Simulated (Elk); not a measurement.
# EuZnGe: which magnetic order is lowest, part 2 of 2

Does EuZnGe prefer parallel or opposed moments, or none?

Elk 11.2.3 (patched build); PBE with U = 6.00 eV on Eu f; all-electron APW+lo, Dirac cores, scalar-relativistic bands.

So far. Step 2 (Order 1, typed as ferro ++): After 45 cycles the largest moment stands at 6.95 μB.

## 3. Start 2: antiferro +-

Reversing part of the moments tests the sign of the couplings between them.

File elk.in:

```
tasks
  0

xctype
  20

rgkmax
  7.0

nempty
  8

swidth
  0.003675

reducebf
  0.6

epsengy
  1e-05

maxscl
  100

lmaxi
  3

spinpol
  .true.

sppath
  './'

avec
  8.08823237606 0.00000000000 0.00000000000
  -4.04411618813 7.00461470946 0.00000000000
  0.00000000000 0.00000000000 16.36941387785

atoms
  3
  'Eu.in'
  2
  0.0000000000 0.0000000000 0.5000000000   0.000000 0.000000 -0.500000
  0.0000000000 0.0000000000 0.0000000000   0.000000 0.000000 0.500000
  'Zn.in'
  2
  0.6666666700 0.3333333300 0.7500000000   0.000000 0.000000 0.000000
  0.3333333300 0.6666666700 0.2500000000   0.000000 0.000000 0.000000
  'Ge.in'
  2
  0.6666666700 0.3333333300 0.2500000000   0.000000 0.000000 0.000000
  0.3333333300 0.6666666700 0.7500000000   0.000000 0.000000 0.000000

ngridk
  10 10 6

dft+u
  1 1
  1 3 0.220496 0.000000
```

Started as:

```
$ OMP_NUM_THREADS=4 elk
```

Numbers of over 12 decimals in the logs are rounded to 6 here.

Output:

```text
Warning(init1): few empty states an atom for a second variation :    8.000000000
 they are its basis, with spin, DFT+U, afieldc (12 by default), in Hartree-Fock and RDMFT; 30 and more for pressures
Warning(gndstate): core states of species 2 leak from the muffin-tin :   0.1377202179E-03
Warning(gndstate): core states of species 3 leak from the muffin-tin :   0.5607635328E-03
Warning(gndstate): forces or DFT+U at lmaxo under 8 : 6
  [figures from our tests cut]: type lmaxo 8 and lmaxapw 10

--- INFO.OUT ---
┌─────────────────────────┐
│ Elk code version 11.2.3 │
└─────────────────────────┘

All units are atomic (Hartree, Bohr, etc.)

┌─────────────────────────────────────────────────┐
│ Ground-state run starting from atomic densities │
└─────────────────────────────────────────────────┘

Lattice vectors :
   8.088232376       0.000000000       0.000000000
  -4.044116188       7.004614709       0.000000000
   0.000000000       0.000000000       16.36941388

Species : 1 (Eu)
 parameters loaded from : Eu.in
 name : europium
 nuclear charge    :   -63.00000000
 electronic charge :    63.00000000
 atomic mass :    277013.4259
 muffin-tin radius :    2.800000000
 number of radial points in muffin-tin :   1393
 inner part over the whole radius :   0.9899008687E-02
 number on inner part of muffin-tin    :    997
 approximate nuclear radius :   0.9548609764E-04
 number of mesh points to nuclear radius :    510
 atomic positions (lattice), magnetic fields (Cartesian) :
  1 :   0.00000000  0.00000000  0.00000000    0.00000000  0.00000000 -0.50000000
  2 :   0.00000000  0.00000000  0.50000000    0.00000000  0.00000000  0.50000000

Species : 2 (Zn)
 parameters loaded from : Zn.in
 name : zinc
 nuclear charge    :   -30.00000000
 electronic charge :    30.00000000
 atomic mass :    119233.3130
 muffin-tin radius :    2.309871546
 number of radial points in muffin-tin :    993
 inner part over the whole radius :   0.9955377718E-02
 number on inner part of muffin-tin    :    701
 approximate nuclear radius :   0.7484757725E-04
 number of mesh points to nuclear radius :    338
 atomic positions (lattice), magnetic fields (Cartesian) :
  1 :  -0.33333333  0.33333333  0.25000000    0.00000000  0.00000000  0.00000000
  2 :   0.33333333 -0.33333333 -0.25000000    0.00000000  0.00000000  0.00000000

Species : 3 (Ge)
 parameters loaded from : Ge.in
 name : germanium
 nuclear charge    :   -32.00000000
 electronic charge :    32.00000000
 atomic mass :    132414.6196
 muffin-tin radius :    2.309871546
 number of radial points in muffin-tin :    993
 inner part over the whole radius :   0.9861262872E-02
 number on inner part of muffin-tin    :    701
 approximate nuclear radius :   0.7637961215E-04
 number of mesh points to nuclear radius :    341
 atomic positions (lattice), magnetic fields (Cartesian) :
  1 :  -0.33333333  0.33333333 -0.25000000    0.00000000  0.00000000  0.00000000
  2 :   0.33333333 -0.33333333  0.25000000    0.00000000  0.00000000  0.00000000

Total number of atoms per unit cell :    6
Total muffin-tin volume :    390.4008566
 ratio of muffin-tin to unit cell volume :   0.4209589627

Spin treatment :
 spin-polarised
 global magnetic field (Cartesian) :    0.000000000       0.000000000       0.000000000
 collinear magnetisation in z-direction

Number of Bravais lattice symmetries :   24
Number of crystal symmetries         :   24
Crystal has inversion symmetry
Real symmetric eigensolver will be used

k-point grid :     10    10     6
k-point offset :    0.000000000       0.000000000       0.000000000
k-point set is reduced with full crystal symmetry group
Total number of k-points :       56

Muffin-tin radius times maximum |G+k| :    7.000000000
 using average radius
Maximum |G+k| for APW functions       :    2.830286674
Maximum (1/2)|G+k|²                   :    4.005261328
Maximum |G| for potential and density :    12.00000000
Constant for pseudocharge density :    8
 order of it for each species :   15  15  15
 order of it for pair densities of each species (exact exchange by exxq0 0: 15) :   13   8   8
Radial integration step length :    1

G-vector grid sizes :     32    32    63
Number of G-vectors :    27087

Maximum angular momentum used for
 APW functions            :    8
 outer part of muffin-tin :    6
 inner part of muffin-tin :    3

Number of empty states         :     48
Total number of valence states :    196
Total number of core states    :    152

Third-order local-orbitals added for an l without core states : T
Total number of local-orbitals :    152

Exchange-correlation functional :     20     0     0
 Perdew-Burke-Ernzerhof, Phys. Rev. Lett. 77, 3865 (1996)
 gradient requirement :    1
 generalised gradient approximation (GGA)

DFT+U calculation
 fully localised limit (FLL)
 see Phys. Rev. B 52, R5467 (1995)
 species : 1 (Eu), l = 3, U =   0.22049600, J =   0.00000000

Smearing type :    3
 Fermi-Dirac
Smearing width :   0.3675000000E-02
Effective electronic temperature (K) :    1160.473216

Mixing type :    3
 Broyden mixing, J. Phys. A: Math. Gen. 17, L317 (1984)

Kohn-Sham potential initialised from atomic data

┌──────────────────────────────┐
│ Self-consistent loop started │
└──────────────────────────────┘

┌─────────────────┐
│ Loop number : 1 │
└─────────────────┘

Energies :
 Fermi                       :     0.190468
 sum of occupied eigenvalues :     -17845.893932348
 electron kinetic            :      31470.632515317
 core electron kinetic       :      30436.203886624
 Coulomb                     :     -60179.498117330
 Coulomb potential           :     -48470.335309740
 nuclear-nuclear             :     -2978.2083928005
 electron-nuclear            :     -65994.209284122
 Hartree                     :      8792.9195595924
 Madelung                    :     -35944.330462460
 xc potential                :     -845.45763632563
 xc effective B-field        :    -0.611778
 external B-field            :      0.000000
 exchange                    :     -771.01477797873
 correlation                 :     -13.143188341857
 DFT+U                       :     0.725550
 electron entropic           :    -0.28080474799597E-01
 total energy                :     -29492.326098500
 (external B-field energy excluded from total)

Density of states at Fermi energy :    688.0727822
 (states/Hartree/unit cell)

Estimated indirect band gap :   0.1087117625E-03
 from k-point 6 to k-point 34
Estimated direct band gap   :   0.5013623631E-03
 at k-point 30

Charges :
 core                        :    152.0000000
 valence                     :    98.00000000
 interstitial                :    11.80233627
 muffin-tins (core leakage)
  species : 1 (Eu)
   atom 1                    :    59.52204852     (  0.1924931639E-04)
   atom 2                    :    59.52204852     (  0.1924931639E-04)
  species : 2 (Zn)
   atom 1                    :    28.87634319     (  0.1464907088E-03)
   atom 2                    :    28.87634319     (  0.1464907088E-03)
  species : 3 (Ge)
   atom 1                    :    30.70044016     (  0.5712337711E-03)
   atom 2                    :    30.70044016     (  0.5712337711E-03)
 total in muffin-tins        :    238.1976637
 total calculated charge     :    249.9981632
 total charge                :    250.0000000
 error                       :   0.1836759815E-02

Moments :
 interstitial                :  -0.3740274893E-15
 muffin-tins
  species : 1 (Eu)
   atom 1                    :    4.895757261
   atom 2                    :   -4.895757261
  species : 2 (Zn)
   atom 1                    :   0.9941098106E-21
   atom 2                    :   0.9941098106E-21
  species : 3 (Ge)
   atom 1                    :   0.5632852974E-20
   atom 2                    :   0.5632852974E-20
 total in muffin-tins        :   0.1325392557E-19
 total moment                :  -0.3740142354E-15

[... earlier loops left out ...]

┌──────────────────┐
│ Loop number : 41 │
└──────────────────┘

Energies :
 Fermi                       :     0.222234
 sum of occupied eigenvalues :     -17827.872992118
 electron kinetic            :      31544.772363578
 core electron kinetic       :      30434.989075882
 Coulomb                     :     -60251.353643590
 Coulomb potential           :     -48341.675109415
 nuclear-nuclear             :     -2978.2083928005
 electron-nuclear            :     -66266.741354796
 Hartree                     :      8993.5961040069
 Madelung                    :     -36080.516088882
 xc potential                :     -1029.7453311977
 xc effective B-field        :     -1.224915
 external B-field            :      0.000000
 exchange                    :     -777.15590891883
 correlation                 :     -13.170517444641
 DFT+U                       :      1.484416
 electron entropic           :    -0.16902010754750E-02
 total energy                :     -29495.424980680
 (external B-field energy excluded from total)

Density of states at Fermi energy :    35.56944062
 (states/Hartree/unit cell)

Estimated indirect band gap :   0.1039934720E-02
 from k-point 34 to k-point 30
Estimated direct band gap   :   0.6873857961E-02
 at k-point 6

Charges :
 core                        :    152.0000000
 valence                     :    98.00000000
 interstitial                :    9.264842459
 muffin-tins (core leakage)
  species : 1 (Eu)
   atom 1                    :    61.15700779     (  0.1885953260E-04)
   atom 2                    :    61.15700779     (  0.1885953260E-04)
  species : 2 (Zn)
   atom 1                    :    28.82241669     (  0.1377202179E-03)
   atom 2                    :    28.82241669     (  0.1377202179E-03)
  species : 3 (Ge)
   atom 1                    :    30.38815429     (  0.5607635328E-03)
   atom 2                    :    30.38815429     (  0.5607635328E-03)
 total in muffin-tins        :    240.7351575
 total calculated charge     :    249.9985688
 total charge                :    250.0000000
 error                       :   0.1431162257E-02

Moments :
 interstitial                :  -0.1271941572E-15
 muffin-tins
  species : 1 (Eu)
   atom 1                    :    6.963084501
   atom 2                    :   -6.963084501
  species : 2 (Zn)
   atom 1                    :   0.2231379029E-21
   atom 2                    :   0.2231379029E-21
  species : 3 (Ge)
   atom 1                    :   0.4082625076E-20
   atom 2                    :   0.4082625076E-20
 total in muffin-tins        :   0.8611525959E-20
 total moment                :  -0.1271855456E-15

┌──────────────────────────────┐
│ Self-consistent loop stopped │
└──────────────────────────────┘

Warning : core states of species 2 leak from the muffin-tin :   0.1377202179E-03

Warning : core states of species 3 leak from the muffin-tin :   0.5607635328E-03

Warning : forces or DFT+U at lmaxo under 8 : 6

Wrote STATE.OUT
```

Wall time 29 min (4 threads of Arm Neoverse V1, shared host); peak memory 0.8 GiB.

Spin moment in the muffin-tin sphere by atom:

```tsv
atom	spin moment in the muffin-tin sphere (μB)
Eu1	6.96
Eu2	-6.96
Zn3	0.00
Zn4	0.00
Ge5	0.00
Ge6	0.00
```

Numbers from this step:

```
density of states at the Fermi level : 1.307 states/eV/cell
moment between the spheres           : 0 μB
magnetization                        : 0 μB
final state                          : antiferromagnetic
```

It lies 2.51 meV a seeded atom over the first start, and its largest moment is 6.96 μB against 6.95 μB.

## 4. Order 3, typed as no spin polarisation

This run holds no moments, which gives a state to set the others against.

Changes to elk.in since step 3:

```diff
@@ -15,5 +15,2 @@
 
-reducebf
-  0.6
-
 epsengy
@@ -26,5 +23,2 @@
   3
-
-spinpol
-  .true.
 
@@ -42,4 +36,4 @@
   2
-  0.0000000000 0.0000000000 0.5000000000   0.000000 0.000000 -0.500000
-  0.0000000000 0.0000000000 0.0000000000   0.000000 0.000000 0.500000
+  0.0000000000 0.0000000000 0.5000000000   0.000000 0.000000 0.000000
+  0.0000000000 0.0000000000 0.0000000000   0.000000 0.000000 0.000000
   'Zn.in'
```

Started as:

```
$ OMP_NUM_THREADS=4 elk
```

Output:

```text
Warning(init1): few empty states an atom for a second variation :    8.000000000
 they are its basis, with spin, DFT+U, afieldc (12 by default), in Hartree-Fock and RDMFT; 30 and more for pressures
Warning(gndstate): failed to reach self-consistency after 100 loops
Warning(gndstate): core states of species 2 leak from the muffin-tin :   0.1374432354E-03
Warning(gndstate): core states of species 3 leak from the muffin-tin :   0.5584271184E-03
Warning(gndstate): forces or DFT+U at lmaxo under 8 : 6
[...]
species : 3 (Ge)
   atom 1                    :    30.35201085     (  0.5584271184E-03)
   atom 2                    :    30.35201085     (  0.5584271184E-03)
 total in muffin-tins        :    240.0257534
 total calculated charge     :    249.9986164
 total charge                :    250.0000000
[...]
┌──────────────────────────────┐
│ Self-consistent loop stopped │
└──────────────────────────────┘

Warning : core states of species 2 leak from the muffin-tin :   0.1374432354E-03

Warning : core states of species 3 leak from the muffin-tin :   0.5584271184E-03

Warning : forces or DFT+U at lmaxo under 8 : 6

Wrote STATE.OUT

[key lines of the parts left out:]
total energy                :     -29494.880215756
```

Wall time 22 min (4 threads); peak memory 0.5 GiB.

The run stopped without converging, so none of its numbers is a property of the system.

More loops from the saved state are the next try.

After 100 loops the RMS change of the potential stands at 3e-05 Ha, and it does not fall steadily.

## 5. Energies of the orders

These are free energies at a smearing of 0.1 eV, so its entropy term is in the differences. They are divided by the number of seeded atoms, so that cells of unlike size compare.

Orders:

```tsv
start	final state	typed order kept	energy over the lowest (meV a seeded atom)	largest sphere moment (μB)	net moment (μB a primitive cell)	DOS at the Fermi level (states/eV a primitive cell)	mesh matched	CPU time (s)
ferro ++	ferromagnetic	yes	0	6.952	14.15	1.381	yes	7618
antiferro +-	antiferromagnetic	yes	2.506	6.963	0	1.307	yes	6926
```

## 6. Outcome

| Property | Result |
| --- | --- |
| lowest state found | ferromagnetic (typed ferro ++) |
| largest site moment | 6.95 μB |
| next state | antiferromagnetic, 2.51 meV a seeded atom higher |

What this shows: The lowest state found is ferromagnetic, reached from the start ferro ++, with moments up to 6.95 μB. The two lowest states lie so close that the mesh, the functional or spin–orbit coupling could swap them. 1 start gave no converged result and is missing from the ranking; the run without spin is the one. This is the lowest of 2 finished starts, no proof of the ground state. The f shell is half filled, so the spin-only picture is fair.

[Logs and program files are shortened in this print: banners, set-up blocks, solver, clock and traceback lines can be left out without a mark of their own.]

[Logs are printed without paths, hosts, clocks, repeated set-up lines and the standing remarks that a program may print on its own settings, such as how far it seeks lower states.]

[Hosts, paths, dates, database ids (printed as entryN), source tags and the programs' standing remarks are cut or masked in the printed files.]

[Where a cell is said to come from a database of computed structures, the database is the Materials Project.]
